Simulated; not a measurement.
# HfS2 (P-3m1): converging the G0W0 gap

Aim: see how the G0W0 gap of HfS2 (P-3m1) on PBE moves with empty bands and screening cutoff, and what each rung costs.

Calculated with an electronic-structure code; G0W0 on PBE, plane waves, PAW; PAW set soft_1.

## 1. The starting structure

The structure is trigonal, space group P-3m1 (No. 164). Conventional cell: a = 3.635 Å, b = 3.635 Å, c = 5.850 Å, α = 90.00°, β = 90.00°, γ = 120.00°. Nearest to Hf lie 6 S at 2.55 Å. S has 3 Hf at 2.55 Å nearest. Farther neighbours and most contacts between anions are not listed.

Coordinates:

```cif
data_structure
_symmetry_space_group_name_H-M 'P 1'
_symmetry_Int_Tables_number 1
_cell_length_a 3.6350
_cell_length_b 3.6350
_cell_length_c 5.8500
_cell_angle_alpha 90.000
_cell_angle_beta 90.000
_cell_angle_gamma 120.000
_cell_volume 66.94
loop_
_atom_site_label
_atom_site_type_symbol
_atom_site_fract_x
_atom_site_fract_y
_atom_site_fract_z
_atom_site_occupancy
Hf1 Hf 0.00000 0.00000 0.00000 1
S2 S 0.66667 0.33333 0.75306 1
S3 S 0.33333 0.66667 0.24694 1
```

Geometry: measured lattice cell, ions relaxed with PBE; the structure entry is the Materials Project's. The runs that relaxed it are not among those shown. Spin-orbit coupling is left out unless a step names it.

## 2. 70 empty bands, screening to 60 eV

G0W0 replaces the xc potential by the self-energy, built once from these orbitals. Only a window of levels is corrected, while the sums run over the empty bands that the input names. This step takes PAW set soft_1 files.

File input.yaml:

```yaml
crystal:
  lattice:
    - [3.635, 0.0, 0.0]
    - [-1.8175, 3.148002, 0.0]
    - [0.0, 0.0, 5.85]
  atoms:
    - { symbol: Hf, position: [0.0, 0.0, 0.0] }
    - { symbol: S, position: [0.6666666667, 0.3333333333, 0.753059903] }
    - { symbol: S, position: [0.3333333333, 0.6666666667, 0.246940097] }
kpoints:
  mp_grid: { grid: [6, 6, 4] }
hamiltonian:
  xc: pbe
  pseudopotentials: { kind: paw, paw: { folder: soft_1 } }
scf:
  occupations: { method: fixed }
gw:
  n_empty_bands: 70
  ecut_chi: 60
  qp_bands: [v2, c2]
  qp_kpoints: band_edges
  screening: { model: contour_deformation }
```

Started as:

```
$ dft run input.yaml --threads 3 --pin off --max-ram 92160MiB --backend cuda --events-out ev --progress --plain --runs-dir out --devices 1 --max-vram 13GiB
```

Numbers of over 12 decimals in the logs are rounded to 6 here.

The program printed:

```text
GPUs: using 1 of 1 available (devices: 1).
Engine: dft, x86_64-unknown-linux-gnu
Pseudopotentials: kind: paw
Pseudopotential: Hf, paw, valence charge 26, recommended cutoff 420 eV (normal), soft_1/Hf.paw
Pseudopotential: S, paw, valence charge 6, recommended cutoff 420 eV (normal), soft_1/S.paw
Functional definition: PBE
  parameter kappa = 0.804
  parameter beta = 0.066725
  exchange = pbe_x(kappa = kappa, mu = beta*pi^2/3)
  correlation = pbe_c(beta = beta)
device memory: the entry about to start is reckoned to put 0.7 GiB on a device that reports 32.3 GiB free (of which the cap on the GPU budget leaves the run 13.0 GiB)
GPU FFT provider: cuFFT
GPU libraries: cuBLAS 13.8.2, cuFFT 12.4.0, cuSOLVER 12.3.4
Crystal: 3 atoms, lattice volume = 66.941 Å³
Basis set: ecut = 420 eV, 1315 PW (Γ)
Bands: 23, of which v1, the nominal top of the filled ones, is band 19 counted from 1 (18 counted from 0)
Symmetry: 12 space group operations
Space group: P-3m1 (ITA 164), of the structure as read, at distance tolerance 4.1e-5 Å
k-points: 24 of 144
Non-local potential: Hf, projectors of the file, l = 0: 3, l = 1: 2, l = 2: 2, l = 3: 3
Non-local potential: S, projectors of the file, l = 0: 2, l = 1: 2, l = 2: 1
PAW form: soft (Blöchl's): semilocal exchange-correlation on the pseudo side does not see the compensation charge
PAW one-centre angular grid: Hf, 590 points (default); XC on 64 Gauss nodes
PAW one-centre angular grid: S, 110 points (default); XC on 64 Gauss nodes
Initial density: superposition of atomic densities (chi_scale 0.1, normalization cell, long waves kept (reshape's long-wave potential 0.07 eV rms))
Initial wavefunctions: pseudopotential atomic-orbital guess
GPU buffer pool allocated for 25000 grid points (all kernels)
GPU transforms: local potential and band sums: pruned to the plane-wave sphere, on 25×25×40
Functional: x = pbe(κ = 0.804, μ = 0.219515), c = pbe(β = 0.066725)
SCF iter   1: F=—  HF=-17532.466025 eV  |F-HF|=—  |Δ(HF+E_count)|=         —  Δρ=5.92e-2  dr2=6.70e0  ethr=3.10e-3  ⟨swp⟩=4.1  Hψ=2213  notcnv=0  defer=43
preconditioner: auto → Resta (q_TF=auto, 2.483 Å⁻¹)  ε∞=5.0  [insulator: Δε(μ)=0.495 eV  Ē_g=12.360 eV  n_scr=22 (ndim 8)  ℏωp=24.9 eV  f_vac=0.023  ε∞_Penn≈5.0]
SCF iter   2: F=—  HF=-17531.184218 eV  |F-HF|=—  |Δ(HF+E_count)|=    1.28e0  Δρ=2.41e-2  dr2=6.36e-1  ethr=3.10e-3  ⟨swp⟩=3.1  Hψ=1230  notcnv=0  defer=40
SCF iter   3: F=—  HF=-17531.018353 eV  |F-HF|=—  |Δ(HF+E_count)|=   1.66e-1  Δρ=1.14e-2  dr2=1.19e-1  ethr=1.67e-3  ⟨swp⟩=2.0  Hψ=964  notcnv=0  defer=43
SCF iter   4: F=—  HF=-17530.997968 eV  |F-HF|=—  |Δ(HF+E_count)|=   2.04e-2  Δρ=5.50e-3  dr2=2.02e-2  ethr=3.12e-4  ⟨swp⟩=2.1  Hψ=1063  notcnv=0  defer=43
SCF iter   5: F=—  HF=-17530.999467 eV  |F-HF|=—  |Δ(HF+E_count)|=   1.50e-3  Δρ=1.78e-3  dr2=2.44e-3  ethr=5.31e-5  ⟨swp⟩=2.0  Hψ=956  notcnv=0  defer=45
SCF iter   6: F=—  HF=-17531.000865 eV  |F-HF|=—  |Δ(HF+E_count)|=   1.40e-3  Δρ=4.62e-4  dr2=1.52e-4  ethr=6.42e-6  ⟨swp⟩=2.0  Hψ=963  notcnv=0  defer=45
SCF iter   7: F=—  HF=-17531.001167 eV  |F-HF|=—  |Δ(HF+E_count)|=   3.02e-4  Δρ=1.33e-4  dr2=2.51e-5  ethr=4.00e-7  ⟨swp⟩=2.0  Hψ=1022  notcnv=0  defer=36
SCF iter   8: F=—  HF=-17531.001207 eV  |F-HF|=—  |Δ(HF+E_count)|=   3.98e-5  Δρ=3.14e-5  dr2=7.04e-7  ethr=6.59e-8  ⟨swp⟩=2.0  Hψ=913  notcnv=0  defer=23
SCF iter   9: F=-17531.001209 eV  HF=-17531.001209 eV  |F-HF|=1.52e-7  |Δ(HF+E_count)|=   1.86e-6  Δρ=8.67e-6  dr2=6.64e-8  ethr=2.63e-10  ⟨swp⟩=7.5  Hψ=2521  notcnv=0
SCF 1 converged in 9 iterations: F = -17531.001209 eV  dr2 = 6.64e-8
  greatest PAW one-centre occupation: 0.999 electrons in one spin orbital (limit 2), on the Hf atom at site 0 (counted from 0), in its partial waves of l = 0
device memory: the entry about to start is reckoned to put 0.8 GiB on a device that reports 33.2 GiB free (of which the cap on the GPU budget leaves the run 13.0 GiB)
NSCF: frozen V_eff on 24 k-points, pencils in batches of 32, up to order 92
the band table was solved once the SCF had ended and its energy, with any forces and stress, was formed, with the checks that follow a solve (2847 applications of the Hamiltonian). They found nothing against the state; the energy, forces and stress were not computed again (output.eigenvalues in the input reference)
device memory: the entry about to start is reckoned to put 2.0 GiB on a device that reports 36.0 GiB free (of which the cap on the GPU budget leaves the run 13.0 GiB)
NSCF: frozen V_eff on 24 k-points, pencils in batches of 32, up to order 376
G₀W₀ screening: q 1/24
[... further progress lines ...]
SCF converged after 9 iterations
Free energy (F): -17531.001209 eV
Harris-Foulkes:  -17531.001209 eV  (|F-HF|=1.52e-7)
Internal energy: -17531.001209 eV  (E = F + TS)
E sigma→0 (E₀):  -17531.001209 eV
Fermi energy:    8.551468 eV
--- Per-component energies (eV) ---
  E_band       = -231.001572
  E_kinetic    = 616.192118
  E_local      = -9429.323356  (includes V_loc(G=0)·N_el)
  E_nonlocal   = 130.028912
  E_hartree    = 4475.229373
  E_xc         = -443.951484
  E_vxc        = -419.639664  (∫ρ·V_xc dr)
  E_paw        = -8914.750707  (= ΣΔE_a)
  E_vpaw       = -78.710533  (= ΣTr[D̂ρ^β])
  E_aug_tail   = 0.000081  (compensation charges beyond the density's cutoff)
  E_ewald      = -3964.426145
  E_smearing   = -0.000000  (= −TS)
  E_closure    = -0.000000  (closes the sum)
  Σ components = -17531.001209   (vs F -17531.001209, Δ=0.00e0)
--- Band table (eV; the first three rows and the last of 24) ---
  k-point 0: bands = [... 15 lower, 5.6909, 8.4037, 8.4037, 8.5515, 10.4421, 10.4421, 11.0642, 13.8288]
  k-point 1: bands = [... 15 lower, 5.7126, 7.6572, 8.3303, 8.3303, 10.4188, 10.4188, 11.2460, 14.0475]
  k-point 2: bands = [... 15 lower, 5.7351, 6.6548, 8.2585, 8.2585, 10.3952, 10.3952, 11.3203, 14.2898]
  k-point 23: bands = [... 15 lower, 4.7679, 6.2576, 6.6836, 6.6836, 11.2409, 11.7936, 11.7936, 14.7194]
--- G₀W₀: contour deformation, 7 samples at zero and on the imaginary axis and 1 off it, 144 q-points, 70 empty bands' worth ---
  eigenvalues of the whole cell's RPA ε∞ on this k-mesh (on a slab, of 1 + 4πα/V) = 4.9981, 11.5623, 11.5623; static W/v taken at q = 0 is 0.101226
  bands read: the sum over 89 bands ends inside a degenerate multiplet in 1 slot, whose members it reads at an even weight; the widest, k=2: bands 89 to 90 (counted from 1) at 1/2 each
  gw.qp_kpoints: band_edges: 16 of 24 stored k-points solved, in 1 pass; an edge of the gap read off the rows below is read off those points alone
    valence top: of the k-points left out ik 6 came nearest to being solved in a further pass, in band 19 (counted from 1, as in the quasiparticle table): it holds the edge there only if its correction is more favourable than any solved in that band by at least 0.622 eV; those differ by 0.143 eV
    conduction bottom: of the k-points left out ik 6 came nearest to being solved in a further pass, in band 20 (counted from 1, as in the quasiparticle table): it holds the edge there only if its correction is more favourable than any solved in that band by at least 0.741 eV; those differ by 0.153 eV
    ik  band        ε_KS         Σx   Σc(E_QP)       V_xc       Z   E_QP_lin       E_QP  E_QP is
     0    18      8.4037   -18.6831     2.1320   -16.3914  0.7559     8.2437     8.2441  root
     0    19      8.5515   -18.4225     2.1688   -16.0859  0.7508     8.3831     8.3836  root
     0    20     10.4421   -10.7833    -4.3962   -15.9370  0.7585    11.2137    11.1995  root
     0    21     10.4421   -10.7833    -4.3962   -15.9370  0.7585    11.2137    11.1995  root
     1    18      8.3303   -18.6264     2.1558   -16.3022  0.7550     8.1614     8.1619  root
     1    19      8.3303   -18.6264     2.1558   -16.3022  0.7550     8.1614     8.1619  root
     1    20     10.4188   -10.7349    -4.3847   -15.8722  0.7590    11.1852    11.1714  root
     1    21     10.4188   -10.7349    -4.3847   -15.8722  0.7590    11.1852    11.1714  root
     2    18      8.2585   -18.5770     2.1819   -16.2176  0.7541     8.0805     8.0810  root
     2    19      8.2585   -18.5770     2.1819   -16.2176  0.7541     8.0805     8.0810  root
     2    20     10.3952   -10.6862    -4.3730   -15.8071  0.7595    11.1566    11.1430  root
     2    21     10.3952   -10.6862    -4.3730   -15.8071  0.7595    11.1566    11.1430  root
     3    18      7.7912   -18.1839     2.1122   -15.8884  0.7508     7.6072     7.6079  root
     3    19      8.4277   -18.4054     2.2296   -16.0162  0.7483     8.2676     8.2680  root
     3    20     10.3279   -10.5104    -4.1771   -15.3838  0.7592    11.0356    11.0242  root
     3    21     11.1829   -11.1589    -4.5510   -16.4644  0.7439    11.9541    11.9373  root
     4    18      7.8446   -18.1946     2.0760   -15.9424  0.7517     7.6678     7.6684  root
     4    19      8.0917   -18.2268     2.2968   -15.7318  0.7463     7.8927     7.8935  root
     4    20     10.3042   -10.4557    -4.2062   -15.3577  0.7598    11.0114    11.0001  root
     4    21     11.1767   -11.1810    -4.5145   -16.4455  0.7443    11.9431    11.9266  root
     5    18      7.4634   -17.9159     2.5539   -15.0886  0.7373     7.1881     7.1901  root
     5    19      7.7146   -18.0998     2.1339   -15.7701  0.7499     7.5181     7.5188  root
     5    20     10.2765   -10.4447    -4.1559   -15.2866  0.7612    10.9732    10.9625  root
     5    21     11.1877   -11.2001    -4.5388   -16.4937  0.7437    11.9592    11.9425  root
[...]
20    18      6.4452   -18.4929     2.9298   -15.3301  0.7152     6.2109     6.2122  root
    20    19      6.9774   -18.1432     2.8031   -15.0452  0.7281     6.6801     6.6825  root
    20    20     10.6021   -10.8183    -4.0177   -15.4921  0.7531    11.2690    11.2581  root
    20    21     11.7946   -10.7499    -4.8588   -16.3606  0.7376    12.5638    12.5465  root
    23    18      6.6836   -18.6496     2.8544   -15.6034  0.7158     6.4909     6.4918  root
    23    19      6.6836   -18.6496     2.8544   -15.6034  0.7158     6.4909     6.4918  root
    23    20     11.2409   -10.4860    -4.8892   -16.1276  0.7464    12.0101    11.9933  root
    23    21     11.7936   -10.5415    -4.8166   -16.0866  0.7368    12.5393    12.5221  root
```

It took 20 s on 1 × NVIDIA H100 80GB HBM3 (shared by 6 runs) with 3 threads of AMD EPYC 7R13 (Zen 3), shared host; peak memory 1.1 GiB; 25 s of CPU time.

The column dr2 measures how far the density is from self-consistency, as an energy; F and HF (Harris–Foulkes) agree once it is small.

Numbers from this step:

```yaml
bands_summed: 89
rpa_eps_infinity_on_this_mesh_eigenvalues: 4.998, 11.56, 11.56
plane_waves_in_the_screening_matrix: 67
q_points_in_the_mesh: 144
g0w0_gap_on_the_mesh: 1.763 eV
k_of_the_valence_top: 0, 0, 0
k_of_the_conduction_bottom: 0, -0.5, -0.5
starting_gap_on_the_mesh: 0.9897 eV
z_at_the_valence_top: 0.7508
z_at_the_conduction_bottom: 0.7663
least_direct_g0w0_gap_on_the_computed_points: 2.707 eV
```

The gap on the mesh goes from 0.99 eV to 1.76 eV, a correction of +0.77 eV. Between the two edge states, bare exchange in place of the xc potential would open the gap by 6.70 eV, and correlation takes back 5.93 eV.

## 3. 199 empty bands, screening to 120 eV

Bands and screening cutoff are moved together, since each hides the error of the other.

Changes to input.yaml since step 2:

```diff
@@ -17,4 +17,4 @@
 gw:
-  n_empty_bands: 70
-  ecut_chi: 60
+  n_empty_bands: 199
+  ecut_chi: 120
   qp_bands: [v2, c2]
```

The program printed:

```text
GPUs: using 1 of 1 available (devices: 1).
[...]
GPU FFT provider: cuFFT
GPU libraries: cuBLAS 13.8.2, cuFFT 12.4.0, cuSOLVER 12.3.4
Crystal: 3 atoms, lattice volume = 66.941 Å³
Basis set: ecut = 420 eV, 1315 PW (Γ)
Bands: 23, of which v1, the nominal top of the filled ones, is band 19 counted from 1 (18 counted from 0)
Symmetry: 12 space group operations
[...]
k-points: 24 of 144
[...]
GPU buffer pool allocated for 25000 grid points (all kernels)
[...]
SCF iter   1: F=—  HF=-17532.466025 eV  |F-HF|=—  |Δ(HF+E_count)|=         —  Δρ=5.92e-2  dr2=6.70e0  ethr=3.10e-3  ⟨swp⟩=4.1  Hψ=2213  notcnv=0  defer=43
[...]
SCF iter   9: F=-17531.001209 eV  HF=-17531.001209 eV  |F-HF|=1.52e-7  |Δ(HF+E_count)|=   1.86e-6  Δρ=8.67e-6  dr2=6.64e-8  ethr=2.63e-10  ⟨swp⟩=7.5  Hψ=2521  notcnv=0
SCF 1 converged in 9 iterations: F = -17531.001209 eV  dr2 = 6.64e-8
[...]
NSCF: frozen V_eff on 24 k-points, pencils in batches of 32, up to order 92
[...]
NSCF: frozen V_eff on 24 k-points
G₀W₀ screening: q 1/24
[... further progress lines ...]
SCF converged after 9 iterations
Free energy (F): -17531.001209 eV
[...]
Internal energy: -17531.001209 eV  (E = F + TS)
E sigma→0 (E₀):  -17531.001209 eV
Fermi energy:    8.551468 eV
[...]
--- Band table (eV; the first three rows and the last of 24) ---
  k-point 0: bands = [... 15 lower, 5.6909, 8.4037, 8.4037, 8.5515, 10.4421, 10.4421, 11.0642, 13.8288]
  k-point 1: bands = [... 15 lower, 5.7126, 7.6572, 8.3303, 8.3303, 10.4188, 10.4188, 11.2460, 14.0475]
  k-point 2: bands = [... 15 lower, 5.7351, 6.6548, 8.2585, 8.2585, 10.3952, 10.3952, 11.3203, 14.2898]
  k-point 23: bands = [... 15 lower, 4.7679, 6.2576, 6.6836, 6.6836, 11.2409, 11.7936, 11.7936, 14.7194]
[...]
0    18      8.4037   -18.6831     1.7552   -16.3914  0.7492     7.8620     7.8673  root
     0    19      8.5515   -18.4225     1.7995   -16.0859  0.7435     8.0087     8.0144  root
     0    20     10.4421   -10.7833    -4.6981   -15.9370  0.7537    10.9026    10.8977  root
     0    21     10.4421   -10.7833    -4.6981   -15.9370  0.7537    10.9026    10.8977  root
     1    18      8.3303   -18.6264     1.7832   -16.3022  0.7483     7.7837     7.7893  root
     1    19      8.3303   -18.6264     1.7832   -16.3022  0.7483     7.7837     7.7893  root
     1    20     10.4188   -10.7349    -4.6853   -15.8722  0.7542    10.8756    10.8709  root
     1    21     10.4188   -10.7349    -4.6853   -15.8722  0.7542    10.8756    10.8709  root
[...]
23    18      6.6836   -18.6496     2.5278   -15.6034  0.7088     6.1584     6.1653  root
    23    19      6.6836   -18.6496     2.5278   -15.6034  0.7088     6.1584     6.1653  root
    23    20     11.2409   -10.4860    -5.1872   -16.1276  0.7416    11.7009    11.6953  root
    23    21     11.7936   -10.5415    -5.1234   -16.0866  0.7307    12.2205    12.2153  root
```

Elapsed: 30 s, on 1 × NVIDIA H100 80GB HBM3 (shared by 6 runs) with 3 threads; peak memory 1.3 GiB.

This step gave:

```yaml
bands_summed: 218
rpa_eps_infinity_on_this_mesh_eigenvalues: 4.989, 11.45, 11.45
plane_waves_in_the_screening_matrix: 197
q_points_in_the_mesh: 144
g0w0_gap_on_the_mesh: 1.858 eV
k_of_the_valence_top: 0, 0, 0
k_of_the_conduction_bottom: 0, -0.5, -0.5
starting_gap_on_the_mesh: 0.9897 eV
z_at_the_valence_top: 0.7435
z_at_the_conduction_bottom: 0.7620
least_direct_g0w0_gap_on_the_computed_points: 2.779 eV
```

Against the run with 6×6×4 mesh, 70 empty bands, screening to 60 eV, PAW set soft_1 files, the gap moves by +0.10 eV.

## 4. 429 empty bands, screening to 200 eV

Changes to input.yaml since step 3:

```diff
@@ -17,4 +17,4 @@
 gw:
-  n_empty_bands: 199
-  ecut_chi: 120
+  n_empty_bands: 429
+  ecut_chi: 200.0
   qp_bands: [v2, c2]
```

The program printed:

```text
GPUs: using 1 of 1 available (devices: 1).
[...]
GPU FFT provider: cuFFT
GPU libraries: cuBLAS 13.8.2, cuFFT 12.4.0, cuSOLVER 12.3.4
Crystal: 3 atoms, lattice volume = 66.941 Å³
Basis set: ecut = 420 eV, 1315 PW (Γ)
Bands: 23, of which v1, the nominal top of the filled ones, is band 19 counted from 1 (18 counted from 0)
Symmetry: 12 space group operations
[...]
k-points: 24 of 144
[...]
1    21     10.4188   -10.7349    -4.8241   -15.8722  0.7529    10.7343    10.7321  root
[...]
23    18      6.6836   -18.6496     2.3684   -15.6034  0.7079     5.9934     6.0058  root
    23    19      6.6836   -18.6496     2.3684   -15.6034  0.7079     5.9934     6.0058  root
    23    20     11.2409   -10.4860    -5.3237   -16.1276  0.7402    11.5615    11.5588  root
    23    21     11.7936   -10.5415    -5.2701   -16.0866  0.7288    12.0707    12.0686  root
[key lines of the parts left out:]
SCF converged after 9 iterations
Free energy (F): -17531.001209 eV
Fermi energy:    8.551468 eV
```

Wall time 57 s (1 × NVIDIA H100 80GB HBM3 (shared by 6 runs) with 3 threads); peak memory 2 GiB.

Numbers from this step:

```yaml
bands_summed: 448
rpa_eps_infinity_on_this_mesh_eigenvalues: 4.987, 11.44, 11.44
plane_waves_in_the_screening_matrix: 415
g0w0_gap_on_the_mesh: 1.913 eV
k_of_the_valence_top: 0, 0, 0
k_of_the_conduction_bottom: 0, -0.5, -0.5
starting_gap_on_the_mesh: 0.9897 eV
least_direct_g0w0_gap_on_the_computed_points: 2.824 eV
```

Against the run with 6×6×4 mesh, 199 empty bands, screening to 120 eV, PAW set soft_1 files, the gap moves by +0.06 eV.

## 5. Changing the k mesh: 6×6×2 mesh, 199 empty bands, screening to 120 eV, PAW set soft_1 files

Only the mesh changes. It samples the long-range screening, which converges on its own terms. Bands and cutoff differ from the step before, so it is read against an earlier run that matches them.

Changes to input.yaml since step 4:

```diff
@@ -10,3 +10,3 @@
 kpoints:
-  mp_grid: { grid: [6, 6, 4] }
+  mp_grid: { grid: [6, 6, 2] }
 hamiltonian:
@@ -17,4 +17,4 @@
 gw:
-  n_empty_bands: 429
-  ecut_chi: 200.0
+  n_empty_bands: 199
+  ecut_chi: 120
   qp_bands: [v2, c2]
```

The program printed:

```text
GPUs: using 1 of 1 available (devices: 1).
[...]
GPU FFT provider: cuFFT
GPU libraries: cuBLAS 13.8.2, cuFFT 12.4.0, cuSOLVER 12.3.4
Crystal: 3 atoms, lattice volume = 66.941 Å³
Basis set: ecut = 420 eV, 1315 PW (Γ)
Bands: 23, of which v1, the nominal top of the filled ones, is band 19 counted from 1 (18 counted from 0)
Symmetry: 12 space group operations
[...]
k-points: 14 of 72
[...]
1    21     10.3945   -10.7087    -4.6542   -15.8077  0.7549    10.8439    10.8393  root
[...]
13    18      6.6855   -18.6961     2.5716   -15.6038  0.7073     6.1597     6.1649  root
    13    19      6.6855   -18.6961     2.5716   -15.6038  0.7073     6.1597     6.1649  root
    13    20     11.2402   -10.4956    -5.1798   -16.1276  0.7417    11.6980    11.6924  root
    13    21     11.7938   -10.5065    -5.1623   -16.0877  0.7295    12.2179    12.2127  root
[key lines of the parts left out:]
SCF converged after 9 iterations
Free energy (F): -17530.995781 eV
Fermi energy:    8.554015 eV
```

The job ended after 17 s (1 × NVIDIA H100 80GB HBM3 (shared by 6 runs) with 3 threads; peak memory 1.2 GiB).

Numbers from this step:

```
bands summed                                 : 218
RPA ε∞ on this mesh (eigenvalues)            : 5.168, 11.49, 11.49
plane waves in the screening matrix          : 197
G0W0 gap on the mesh                         : 1.859 eV
k of the valence top                         : 0, 0, 0
k of the conduction bottom                   : 0, -0.5, -0.5
starting gap on the mesh                     : 0.9872 eV
least direct G0W0 gap on the computed points : 2.827 eV
```

Against the run with 6×6×4 mesh, 199 empty bands, screening to 120 eV, PAW set soft_1 files, the gap moves by +0.001 eV.

(Part 1 of 2 ends here.)

[Paths, hosts, dates, memory and timing lines, banners, echoed tables and standing remarks are left out of the program output.]

[Logs are printed without paths, hosts, clocks, repeated set-up lines and the standing remarks that a program may print on its own settings, such as how far it seeks lower states.]

[Runs of the session that timed out or met a known fault of the program may be left out.]

[Cells called generated may have been cut or substituted from an entry of the Crystallography Open Database or the Materials Project.]

[Hosts, paths, dates, database ids (printed as entryN), source tags and the programs' standing remarks are cut or masked in the printed files.]
